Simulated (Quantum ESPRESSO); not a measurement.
# Monolayer CaHBr: surface electronic structure, part 6 of 7

Wanted: the bands by layer, the work function or ionisation potential, and valence spectra of monolayer CaHBr.

Quantum ESPRESSO 7.5; DFT, PBEsol, plane waves, ultrasoft GBRV pseudopotentials, scalar-relativistic (the session's first sound run).

So far. Step 2 (The crystal that the slab is cut from): At this level the gap is 3.57 eV on the k-mesh of the self-consistent run, which can miss the band edges.

## (8) With spin–orbit coupling: self-consistent run

This step: DFT, PBEsol, plane waves, norm-conserving PseudoDojo pseudopotentials, with spin-orbit coupling (Quantum ESPRESSO 7.5).

Spin–orbit coupling splits and shifts levels of heavy atoms, so the bands are solved again with spinors.

Input file scf.in:

```
&control
  calculation = 'scf'
  prefix = 'pes'
  outdir = './tmp'
  pseudo_dir = './pp'
  tprnfor = .true.
/
&system
  ibrav = 0
  nat = 6
  ntyp = 3
  ecutwfc = 72.0
  ecutrho = 288.0
  occupations = 'smearing'
  nbnd = 52
  smearing = 'fd'
  degauss = 0.00147
  noncolin = .true.
  lspinorb = .true.
/
&electrons
  conv_thr = 3.6e-08
  mixing_beta = 0.3
  electron_maxstep = 120
  mixing_mode = 'local-TF'
/
ATOMIC_SPECIES
Br 79.9040 Br.upf
Ca 40.0780 Ca.upf
H 1.0080 H.upf
CELL_PARAMETERS angstrom
 3.732187340 0.000000000 0.000000000
 0.000000000 3.732187340 0.000000000
 0.000000000 0.000000000 20.221260000
ATOMIC_POSITIONS crystal
Br 0.500000000 0.000000000 0.629639580
Ca 0.000000000 0.500000000 0.562987530
H 0.500000000 0.500000000 0.500000000
H 0.000000000 0.000000000 0.500000000
Ca 0.500000000 0.000000000 0.437012470
Br 0.000000000 0.500000000 0.370360420
K_POINTS automatic
8 8 1 0 0 0
```

Launch:

```console
> OMP_NUM_THREADS=1 mpirun -n 4 pw.x -nk 4 -in scf.in > scf.out
```

What it wrote:

```text
[banner, memory and clock lines left out]
Program PWSCF v.7.5 starts

          URL

     Message from routine setup:
     using ibrav=0 with symmetry is DISCOURAGED, use correct ibrav instead

     G-vector sticks info

     bravais-lattice index     =            0
     lattice parameter (alat)  =       7.0528  a.u.
     unit-cell volume          =    1900.7793 (a.u.)^3
     number of atoms/cell      =            6
     number of atomic types    =            3
     number of electrons       =        36.00
     number of Kohn-Sham states=           52
     kinetic-energy cutoff     =      72.0000  Ry
     charge density cutoff     =     288.0000  Ry
     scf convergence threshold =      3.6E-08
     mixing beta               =       0.3000
     number of iterations used =            8  local-TF  mixing
     Exchange-correlation= PBESOL
                           (   1   4  10   8   0   0   0)
     Non magnetic calculation with spin-orbit

     celldm(1)=   7.052812  celldm(2)=   0.000000  celldm(3)=   0.000000
     celldm(4)=   0.000000  celldm(5)=   0.000000  celldm(6)=   0.000000

     crystal axes: (cart. coord. in units of alat)
               a(1) = (   1.000000   0.000000   0.000000 )
               a(2) = (   0.000000   1.000000   0.000000 )
               a(3) = (   0.000000   0.000000   5.418072 )

     reciprocal axes: (cart. coord. in units 2 pi/alat)
               b(1) = (  1.000000  0.000000  0.000000 )
               b(2) = (  0.000000  1.000000  0.000000 )
               b(3) = (  0.000000  0.000000  0.184567 )

     PseudoPot. # 1 for Br read from file:
     ./pp/Br.upf
     Pseudo is Norm-conserving + core correction, Zval =  7.0
     Generated using ONCVPSP code by D. R. Hamann
     Using radial grid of 1110 points, 10 beta functions with:
                l(1) =   0
                l(2) =   0
                l(3) =   1
                l(4) =   1
                l(5) =   1
                l(6) =   1
                l(7) =   2
                l(8) =   2
                l(9) =   2
               l(10) =   2

     PseudoPot. # 2 for Ca read from file:
     ./pp/Ca.upf
     Pseudo is Norm-conserving + core correction, Zval = 10.0
     Generated using ONCVPSP code by D. R. Hamann
     Using radial grid of 1746 points, 10 beta functions with:
                l(1) =   0
                l(2) =   0
                l(3) =   1
                l(4) =   1
                l(5) =   1
                l(6) =   1
                l(7) =   2
                l(8) =   2
                l(9) =   2
               l(10) =   2

     PseudoPot. # 3 for H  read from file:
     ./pp/H.upf
     Pseudo is Norm-conserving, Zval =  1.0
     Generated using ONCVPSP code by D. R. Hamann
     Using radial grid of 1180 points,  4 beta functions with:
                l(1) =   0
                l(2) =   0
                l(3) =   1
                l(4) =   1

     atomic species   valence    mass     pseudopotential
     Br                7.00    79.90400     Br( 1.00)
     Ca               10.00    40.07800     Ca( 1.00)
     H                 1.00     1.00800     H ( 1.00)

     16 Sym. Ops., with inversion, found ( 8 have fractional translation)

   Cartesian axes

     site n.     atom                  positions (alat units)
         1        Br     tau(   1) = (   0.5000000   0.0000000   3.4114326  )
         2        Ca     tau(   2) = (   0.0000000   0.5000000   3.0503070  )
         3        H      tau(   3) = (   0.5000000   0.5000000   2.7090360  )
         4        H      tau(   4) = (   0.0000000   0.0000000   2.7090360  )
         5        Ca     tau(   5) = (   0.5000000   0.0000000   2.3677651  )
         6        Br     tau(   6) = (   0.0000000   0.5000000   2.0066394  )

     number of k points=    15  Fermi-Dirac smearing, width (Ry)=  0.0015
                       cart. coord. in units 2pi/alat
        k(    1) = (   0.0000000   0.0000000   0.0000000), wk =   0.0156250
        k(    2) = (   0.0000000   0.1250000   0.0000000), wk =   0.0625000
        k(    3) = (   0.0000000   0.2500000   0.0000000), wk =   0.0625000
        k(    4) = (   0.0000000   0.3750000   0.0000000), wk =   0.0625000
        k(    5) = (   0.0000000  -0.5000000   0.0000000), wk =   0.0312500
        k(    6) = (   0.1250000   0.1250000   0.0000000), wk =   0.0625000
        k(    7) = (   0.1250000   0.2500000   0.0000000), wk =   0.1250000
        k(    8) = (   0.1250000   0.3750000   0.0000000), wk =   0.1250000
        k(    9) = (   0.1250000  -0.5000000   0.0000000), wk =   0.0625000
        k(   10) = (   0.2500000   0.2500000   0.0000000), wk =   0.0625000
        k(   11) = (   0.2500000   0.3750000   0.0000000), wk =   0.1250000
        k(   12) = (   0.2500000  -0.5000000   0.0000000), wk =   0.0625000
        k(   13) = (   0.3750000   0.3750000   0.0000000), wk =   0.0625000
        k(   14) = (   0.3750000  -0.5000000   0.0000000), wk =   0.0625000
        k(   15) = (  -0.5000000  -0.5000000   0.0000000), wk =   0.0156250

     Dense  grid:   156759 G-vectors     FFT dimensions: (  40,  40, 216)

     Initial potential from superposition of free atoms

     starting charge      35.9906, renormalised to      36.0000

     negative rho (up, down):  2.804E-05 0.000E+00
     Starting wfcs are   40 randomized atomic wfcs +   12 random wfcs

     per-process dynamical memory:   339.1 Mb

     Self-consistent Calculation

     iteration #  1     ecut=    72.00 Ry     beta= 0.30
     Davidson diagonalization with overlap
     ethr =  1.00E-02,  avg # of iterations =  8.5

     Threshold (ethr) on eigenvalues was too large:
     Diagonalizing with lowered threshold

     Davidson diagonalization with overlap
     ethr =  9.97E-04,  avg # of iterations =  2.6

     total energy              =    -220.38734652 Ry
     estimated scf accuracy    <       0.35102170 Ry

     iteration #  2     ecut=    72.00 Ry     beta= 0.30
     Davidson diagonalization with overlap
     ethr =  9.75E-04,  avg # of iterations =  1.1

     total energy              =    -220.30041671 Ry
     estimated scf accuracy    <       0.24535012 Ry

     iteration #  3     ecut=    72.00 Ry     beta= 0.30
     Davidson diagonalization with overlap
     ethr =  6.82E-04,  avg # of iterations =  5.5

     total energy              =    -220.33065851 Ry
     estimated scf accuracy    <       0.03599113 Ry

     iteration #  4     ecut=    72.00 Ry     beta= 0.30
     Davidson diagonalization with overlap
     ethr =  1.00E-04,  avg # of iterations =  9.3

     total energy              =    -220.32627978 Ry
     estimated scf accuracy    <       0.02092884 Ry

     iteration #  5     ecut=    72.00 Ry     beta= 0.30
     Davidson diagonalization with overlap
     ethr =  5.81E-05,  avg # of iterations =  4.7

     total energy              =    -220.32809039 Ry
     estimated scf accuracy    <       0.00442118 Ry

     iteration #  6     ecut=    72.00 Ry     beta= 0.30
     Davidson diagonalization with overlap
     ethr =  1.23E-05,  avg # of iterations =  9.7

     negative rho (up, down):  7.706E-06 0.000E+00

     total energy              =    -220.32770443 Ry
     estimated scf accuracy    <       0.00290381 Ry

     iteration #  7     ecut=    72.00 Ry     beta= 0.30
     Davidson diagonalization with overlap
     ethr =  8.07E-06,  avg # of iterations =  4.5

     negative rho (up, down):  1.374E-03 0.000E+00

     total energy              =    -220.32773384 Ry
     estimated scf accuracy    <       0.00128355 Ry

     iteration #  8     ecut=    72.00 Ry     beta= 0.30
     Davidson diagonalization with overlap
     ethr =  3.57E-06,  avg # of iterations =  5.2

     negative rho (up, down):  7.957E-03 0.000E+00

     total energy              =    -220.32785465 Ry
     estimated scf accuracy    <       0.00064648 Ry

     iteration #  9     ecut=    72.00 Ry     beta= 0.30
     Davidson diagonalization with overlap
     ethr =  1.80E-06,  avg # of iterations = 10.0

     negative rho (up, down):  2.654E-04 0.000E+00

     total energy              =    -220.32775224 Ry
     estimated scf accuracy    <       0.00041929 Ry

     iteration # 10     ecut=    72.00 Ry     beta= 0.30
     Davidson diagonalization with overlap
     ethr =  1.16E-06,  avg # of iterations =  9.0

     negative rho (up, down):  7.803E-04 0.000E+00

     total energy              =    -220.32782164 Ry
     estimated scf accuracy    <       0.00003813 Ry

     iteration # 11     ecut=    72.00 Ry     beta= 0.30
     Davidson diagonalization with overlap
     ethr =  1.06E-07,  avg # of iterations =  6.5

     negative rho (up, down):  1.558E-05 0.000E+00

     total energy              =    -220.32782749 Ry
     estimated scf accuracy    <       0.00000485 Ry

     iteration # 12     ecut=    72.00 Ry     beta= 0.30
     Davidson diagonalization with overlap
     c_bands:  1 eigenvalues not converged
     ethr =  1.35E-08,  avg # of iterations =  6.6

     negative rho (up, down):  3.962E-05 0.000E+00

     total energy              =    -220.32782757 Ry
     estimated scf accuracy    <       0.00000080 Ry

     iteration # 13     ecut=    72.00 Ry     beta= 0.30
     Davidson diagonalization with overlap
     ethr =  2.22E-09,  avg # of iterations =  4.3

     negative rho (up, down):  3.736E-05 0.000E+00

     total energy              =    -220.32782845 Ry
     estimated scf accuracy    <       0.00000039 Ry

     iteration # 14     ecut=    72.00 Ry     beta= 0.30
     Davidson diagonalization with overlap
     ethr =  1.07E-09,  avg # of iterations =  3.5

     End of self-consistent calculation

          k = 0.0000 0.0000 0.0000 ( 19659 PWs)   bands (ev):

   -40.6129 -40.6129 -40.5879 -40.5879 -22.0072 -22.0072 -21.9071 -21.9071
   -21.6522 -21.6522 -21.5529 -21.5529 -21.5480 -21.5480 -21.4954 -21.4954
   -15.8355 -15.8355 -15.8029 -15.8029  -6.0019  -6.0019  -4.3217  -4.3217
    -3.2796  -3.2796  -3.1791  -3.1791  -2.8704  -2.8704  -2.8539  -2.8539
    -2.7047  -2.7047  -2.2946  -2.2946   1.8066   1.8066   2.5291   2.5291
     3.1697   3.1697   3.3596   3.3596   3.3958   3.3958   3.4093   3.4093
     4.1488   4.1488   4.7163   4.7166

          k = 0.0000 0.1250 0.0000 ( 19677 PWs)   bands (ev):

   -40.6104 -40.6104 -40.5873 -40.5873 -22.0073 -22.0073 -21.9180 -21.9180
   -21.6544 -21.6544 -21.5762 -21.5762 -21.5415 -21.5415 -21.5075 -21.5075
   -15.7904 -15.7904 -15.7630 -15.7630  -5.9020  -5.9020  -4.2507  -4.2507
    -3.6148  -3.6148  -3.4482  -3.4482  -3.0171  -3.0171  -2.9671  -2.9671
    -2.6098  -2.6098  -2.2811  -2.2811   2.0676   2.0676   2.6618   2.6618
     2.8297   2.8297   3.2461   3.2461   3.4663   3.4663   3.7982   3.7982
     4.2554   4.2555   4.2740   4.6604

          k = 0.0000 0.2500 0.0000 ( 19629 PWs)   bands (ev):

   -40.6039 -40.6039 -40.5862 -40.5862 -22.0115 -22.0115 -21.9494 -21.9494
   -21.6658 -21.6658 -21.6055 -21.6055 -21.5544 -21.5544 -21.5171 -21.5171
   -15.6807 -15.6807 -15.6646 -15.6646  -5.6701  -5.6701  -4.3954  -4.3954
    -4.2185  -4.2185  -3.9116  -3.9116  -3.0363  -3.0363  -2.9905  -2.9905
[...]
4.2367   4.2367   4.3968   4.3968

          k = 0.0000 0.3750 0.0000 ( 19585 PWs)   bands (ev):

[...]
4.4986   4.4986   4.6590   4.6590

          k = 0.0000-0.5000 0.0000 ( 19536 PWs)   bands (ev):

[...]
4.8047   4.8047   4.8048   4.8048

          k = 0.1250 0.1250 0.0000 ( 19691 PWs)   bands (ev):

[...]
4.2269   4.2270   4.4627   4.4631

          k = 0.1250 0.2500 0.0000 ( 19648 PWs)   bands (ev):

[...]
4.2820   4.2820   4.6905   4.6906

          k = 0.1250 0.3750 0.0000 ( 19599 PWs)   bands (ev):

[...]
4.4750   4.4750   4.8273   4.8273

          k = 0.1250-0.5000 0.0000 ( 19546 PWs)   bands (ev):

[...]
4.9339   4.9340   4.9434   4.9472

          k = 0.2500 0.2500 0.0000 ( 19619 PWs)   bands (ev):

[...]
4.5276   4.5276   5.0839   5.0840

          k = 0.2500 0.3750 0.0000 ( 19614 PWs)   bands (ev):

[...]
4.6605   4.6605   5.1073   5.1075

          k = 0.2500-0.5000 0.0000 ( 19586 PWs)   bands (ev):

[...]
5.2063   5.2063   5.2066   5.2067

          k = 0.3750 0.3750 0.0000 ( 19598 PWs)   bands (ev):

[...]
4.8142   4.8142   5.4478   5.4478

          k = 0.3750-0.5000 0.0000 ( 19566 PWs)   bands (ev):

[...]
-3.1037  -3.1037  -3.0793  -3.0793   2.4709   2.4709   2.4810   2.4810
     3.8597   3.8597   3.8761   3.8761   4.8677   4.8677   4.8718   4.8718
     5.3308   5.3309   5.3329   5.3330

          k =-0.5000-0.5000 0.0000 ( 19532 PWs)   bands (ev):

   -40.5794 -40.5794 -40.5794 -40.5794 -22.0243 -22.0243 -22.0243 -22.0243
   -21.6744 -21.6744 -21.6744 -21.6744 -21.6015 -21.6015 -21.6015 -21.6015
   -15.4009 -15.4009 -15.4009 -15.4009  -4.9019  -4.9019  -4.9019  -4.9019
    -4.6234  -4.6234  -4.6234  -4.6234  -3.6422  -3.6422  -3.6422  -3.6422
    -3.2032  -3.2032  -3.2032  -3.2032   2.3185   2.3185   2.3185   2.3185
     4.0202   4.0202   4.0202   4.0202   5.4592   5.4592   5.4593   5.4594
     5.7438   5.7438   5.7438   5.7439

     the Fermi energy is     0.0993 ev

!    total energy              =    -220.32782859 Ry
     estimated scf accuracy    <       0.00000001 Ry
     smearing contrib. (-TS)   =       0.00000000 Ry
     internal energy E=F+TS    =    -220.32782859 Ry

     The total energy is F=E-TS. E is the sum of the following terms:
     one-electron contribution =    -976.92302155 Ry
     hartree contribution      =     490.59038109 Ry
     xc contribution           =     -51.28932998 Ry
     ewald contribution        =     317.29414185 Ry

     convergence has been achieved in  14 iterations

     Forces acting on atoms (cartesian axes, Ry/au):

     atom    1 type  1   force =     0.00000000    0.00000000    0.00183984
     atom    2 type  2   force =     0.00000000    0.00000000    0.00254226
     atom    3 type  3   force =     0.00000000    0.00000000   -0.00000000
     atom    4 type  3   force =     0.00000000    0.00000000    0.00000000
     atom    5 type  2   force =     0.00000000    0.00000000   -0.00254226
     atom    6 type  1   force =     0.00000000    0.00000000   -0.00183984

     Total force =     0.004438     Total SCF correction =     0.000210

     XML data file, charge density, pseudopotentials, collected wavefunctions

                                        0.00s GPU  (     459 calls)
```

It took 4 min on 4 MPI ranks of Arm Neoverse V2, shared host; 16 min of CPU time.

Numbers from this step:

```
free energy       : -2997.7128 eV
Fermi energy      : 0.09927 eV
gap on the k-mesh : 4.088 eV
```

## (9) With spin–orbit coupling: planar potential

pp.x writes the bare plus Hartree potential and average.x takes its planar mean, whose flat part in the vacuum is the vacuum level.

Input file pp.in:

```
&inputpp
  prefix = 'pes'
  outdir = './tmp'
  filplot = 'v.dat'
  plot_num = 11
/
```

Input file average.in:

```
1
v.dat
1.0
400
3
3.779
```

Launch:

```console
> OMP_NUM_THREADS=1 pp.x -in pp.in > pp.out
> OMP_NUM_THREADS=1 average.x < average.in > average.out
```

What it wrote:

```text
[banner, memory and clock lines left out]
Program POST-PROC v.7.5 starts

          URL

     ./tmp/pes.save/

     IMPORTANT: XC functional enforced from input :
     Exchange-correlation= PBESOL
                           (   1   4  10   8   0   0   0)
     Any further DFT definition will be discarded
     Please, verify this is what you really want

     G-vector sticks info

     Calling punch_plot, plot_num =  11
     Writing data to file  v.dat
     Message from routine chdens:
     namelist plot not found or invalid, exiting
```

Run time: 1.8 s. Hardware: 1 MPI rank.

Numbers from this step:

```
ionisation potential, upper face                                    : 6.783 eV
upper vacuum level less the lowest empty level (Kohn–Sham affinity) : 2.695 eV
ionisation potential, lower face                                    : 6.783 eV
```

From the valence-band maximum. The planar mean, electrostatic potential by z:

z (Å), planar mean, electrostatic potential (eV) and a bar from the least value:
```
      0.0        6.8 ##############################
      0.5        6.8 ##############################
      1.0        6.8 ##############################
      1.5        6.8 ##############################
      2.0        6.8 ##############################
      2.5        6.8 ##############################
      3.0        6.8 ##############################
      3.5        6.8 ##############################
      4.0        6.8 ##############################
      4.5        6.8 ##############################
      5.0        6.8 ##############################
      5.5        6.7 ##############################
      6.0        6.4 #############################
      6.5        4.9 ###########################
      7.0       -1.3 ###############
      7.5       -8.7 ##
      8.0       -4.6 #########
      8.5       -6.8 #####
      9.0       -8.9 ##
      9.5        0.1 ##################
     10.0        1.0 ####################
     10.5        1.5 ####################
     11.0       -4.6 ##########
     11.5       -9.8 
     12.0       -3.7 ###########
     12.5       -7.8 ####
     13.0       -5.7 #######
     13.5        3.1 #######################
     14.0        6.0 #############################
     14.5        6.6 ##############################
     15.0        6.8 ##############################
     15.5        6.8 ##############################
     16.0        6.8 ##############################
     16.5        6.8 ##############################
     17.0        6.8 ##############################
     17.5        6.8 ##############################
     18.0        6.8 ##############################
     18.5        6.8 ##############################
     19.0        6.8 ##############################
     19.5        6.8 ##############################
     20.0        6.8 ##############################
```

[end of part 6 of 7]

[Logs are printed without paths, hosts, clocks, repeated set-up lines and the standing remarks that a program may print on its own settings, such as how far it seeks lower states.]

[Hosts, paths, dates, database ids (printed as entryN), source tags and the programs' standing remarks are cut or masked in the printed files.]

[Maps of the electrostatic potential energy from the unnamed code leave out the sawtooth potential of an applied field or a dipole correction, so their vacuum need not be flat; work functions include it.]
